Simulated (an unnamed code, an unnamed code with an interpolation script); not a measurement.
# ZnCl2 (I-42d): what limits a Wannier interpolation of GW, part 2 of 2

Wanted: errors and cost of interpolated bands of ZnCl2 (I-42d) under coarser or faulty settings.

unnamed code; maximally localised Wannier functions, LDA, plane waves, PAW; PAW set soft_1. Known limits of the many-body steps: not at the basis limit; d shell near the gap, gap tends to lie low; coarse k mesh.

So far. Step 6 (G0W0: 2×2×2 mesh, 627 empty bands, screening to 150 eV …): The G0W0 gap on the mesh is 6.069 eV.

The database entry behind the starting cell has ideal inner coordinates that were not refined, so it need not match the best structure at ambient conditions.

## Step 7: G0W0: 4×4×4 mesh, 291 empty bands, screening to 90 eV, PAW set soft_1 files

Level of this step: G0W0 on LDA, plane waves, PAW; PAW set soft_1 (unnamed code).

input.yaml reads:

```yaml
crystal:
  lattice:
    - [-2.699, 2.699, 5.165]
    - [2.699, -2.699, 5.165]
    - [2.699, 2.699, -5.165]
  atoms:
    - { symbol: Zn, position: [0.0, 0.0, 0.0] }
    - { symbol: Zn, position: [0.75, 0.25, 0.5] }
    - { symbol: Cl, position: [0.375, 0.375, 0.5] }
    - { symbol: Cl, position: [0.625, 0.125, 0.0] }
    - { symbol: Cl, position: [0.875, 0.875, 0.5] }
    - { symbol: Cl, position: [0.125, 0.625, 0.0] }
kpoints:
  mp_grid: { grid: [4, 4, 4] }
hamiltonian:
  xc: lda
  pseudopotentials: { kind: paw, paw: { folder: soft_1 }, xc_functional: pbe }
scf:
  occupations: { method: fixed }
gw:
  n_empty_bands: 291
  ecut_chi: 90
  qp_bands: [v12, c1]
  screening: { model: contour_deformation }
```

Started as:

```bash
> dft run input.yaml --threads 2 --pin off --max-ram 92160MiB --backend cuda --events-out ev --progress --plain --runs-dir out --devices 1 --max-vram 13GiB
```

Numbers of over 12 decimals in the logs are rounded to 6 here.

The program printed:

```text
GPUs: using 1 of 1 available (devices: 1).
[...]
GPU FFT provider: cuFFT
GPU libraries: cuBLAS 13.8.2, cuFFT 12.4.0, cuSOLVER 12.3.4
Crystal: 6 atoms, lattice volume = 150.500 Å³
Basis set: ecut = 420 eV, 2945 PW (Γ)
Bands: 32, of which v1, the nominal top of the filled ones, is band 26 counted from 1 (25 counted from 0)
Symmetry: 8 space group operations
[...]
k-points: 13 of 64 (time reversal used)
[...]
0    22      0.1782   -21.0653     3.2005   -16.5853  0.7667    -1.1296    -1.1013  root
[...]
12    24      0.3614   -22.8810     3.1612   -18.4803  0.7717    -0.9019    -0.8781  root
    12    25      0.7655   -22.0890     3.2375   -17.5596  0.7701    -0.5531    -0.5263  root
    12    26      0.7655   -22.0890     3.2375   -17.5596  0.7701    -0.5531    -0.5263  root
    12    27      6.4655    -9.8648    -3.8803   -15.2765  0.8099     8.0236     7.9968  root
[key lines of the parts left out:]
SCF converged after 9 iterations
Free energy (F): -10675.213886 eV
Fermi energy:    1.245062 eV
```

Run time: 38 s. Hardware: 1 × NVIDIA H100 80GB HBM3 (shared by 6 runs) with 2 threads of AMD EPYC 7R13 (Zen 3), shared host; peak memory 1.4 GiB; 43 s of CPU time.

The G0W0 gap on the mesh is 6.050 eV.

## Step 8: G0W0: 4×4×4 mesh, 627 empty bands, screening to 150 eV, plasmon pole, PAW set soft_1 files

Edit input.yaml of step 7 so:

```diff
@@ -20,5 +20,5 @@
 gw:
-  n_empty_bands: 291
-  ecut_chi: 90
+  n_empty_bands: 627
+  ecut_chi: 150.0
   qp_bands: [v12, c1]
-  screening: { model: contour_deformation }
+  screening: { model: godby_needs }
```

The program printed:

```text
GPUs: using 1 of 1 available (devices: 1).
[...]
GPU FFT provider: cuFFT
GPU libraries: cuBLAS 13.8.2, cuFFT 12.4.0, cuSOLVER 12.3.4
Crystal: 6 atoms, lattice volume = 150.500 Å³
Basis set: ecut = 420 eV, 2945 PW (Γ)
Bands: 32, of which v1, the nominal top of the filled ones, is band 26 counted from 1 (25 counted from 0)
Symmetry: 8 space group operations
[...]
k-points: 13 of 64 (time reversal used)
[...]
0    22      0.1782   -21.0653     2.9982   -16.5853  0.7869    -1.3214    -1.3036  root
[...]
12    24      0.3614   -22.8810     2.9986   -18.4803  0.7880    -1.0555    -1.0407  root
    12    25      0.7655   -22.0890     3.0445   -17.5596  0.7873    -0.7368    -0.7192  root
    12    26      0.7655   -22.0890     3.0445   -17.5596  0.7873    -0.7368    -0.7192  root
    12    27      6.4655    -9.8648    -3.9695   -15.2765  0.8198     7.9198     7.9077  root
[key lines of the parts left out:]
SCF converged after 9 iterations
Free energy (F): -10675.213886 eV
Fermi energy:    1.245062 eV
```

It took 4.2 min on 1 × NVIDIA H100 80GB HBM3 (shared by 6 runs) with 2 threads; peak memory 5.6 GiB; 7 min of CPU time.

The G0W0 gap on the mesh is 6.111 eV.

## Step 9: Interpolated results

Times are wall times on 1 × NVIDIA H100 80GB HBM3 (shared by 6 runs) with 2 threads of AMD EPYC 7R13 (Zen 3), shared host, good to a factor of about two.

```
GW mesh  empty bands  cutoff (eV)            frequency  gap on mesh (eV)  gap over zone (eV)  direct gap (eV)  valence width (eV)  GW time
  4×4×4          627          150  contour deformation             6.093               6.093            6.093               4.187     57 s
  2×2×2          627          150  contour deformation             6.069               6.072            6.072               4.205     14 s
  4×4×4          291           90  contour deformation             6.050               6.050            6.050               4.278     38 s
  4×4×4          627          150         plasmon pole             6.111               6.111            6.111               4.341  4.2 min
```

## Step 10: What came out

```
4×4×4 mesh, 627 empty bands, screening to 150 eV, PAW set soft_1 files               : 6.09 eV
2×2×2 mesh, 627 empty bands, screening to 150 eV, PAW set soft_1 files               : 6.07 eV
4×4×4 mesh, 291 empty bands, screening to 90 eV, PAW set soft_1 files                : 6.05 eV
4×4×4 mesh, 627 empty bands, screening to 150 eV, plasmon pole, PAW set soft_1 files : 6.11 eV
```

The largest change, −0.04 eV in the gap over the zone, comes with 4×4×4 mesh, 291 empty bands, screening to 90 eV, PAW set soft_1 files. The first run is a reference, not a converged one, and where a row moves several settings no single cause can be named. Rows on another GW mesh add that mesh's corrections to the bands of the one model. Coarser Wannier mesh (4×4×4): the miss near the gap goes from under 1 (the model on 8×8×8) to 2 meV and the total spread from 31.0 to 29.1 Å². With 2×2×2 mesh, 627 empty bands, screening to 150 eV, PAW set soft_1 files the gap over the zone moves by −0.02 eV and that on the mesh by −0.02 eV. With 4×4×4 mesh, 291 empty bands, screening to 90 eV, PAW set soft_1 files the gap over the zone moves by −0.04 eV and that on the mesh by −0.04 eV. With 4×4×4 mesh, 627 empty bands, screening to 150 eV, plasmon pole, PAW set soft_1 files the gap over the zone moves by +0.02 eV and that on the mesh by +0.02 eV. Gaps over the zone and on the mesh differ where an edge lies off the mesh, or where a GW run starts from another density: the starting gap over the zone is 3.576 eV, on the GW meshes it is 3.576 eV and 3.573 eV. A d shell, filled or nearly so, lies near the gap. One-shot GW converges very slowly in bands there, not always from below, and on a semilocal start the gap tends to come out low; starts rich in exact exchange can overshoot instead.

[Paths, hosts, dates, memory and timing lines, banners, echoed tables and standing remarks are left out of the program output.]

[Logs are printed without paths, hosts, clocks, repeated set-up lines and the standing remarks that a program may print on its own settings, such as how far it seeks lower states.]

[Runs of the session that timed out or met a known fault of the program may be left out.]

[Hosts, paths, dates, database ids (printed as entryN), source tags and the programs' standing remarks are cut or masked in the printed files.]
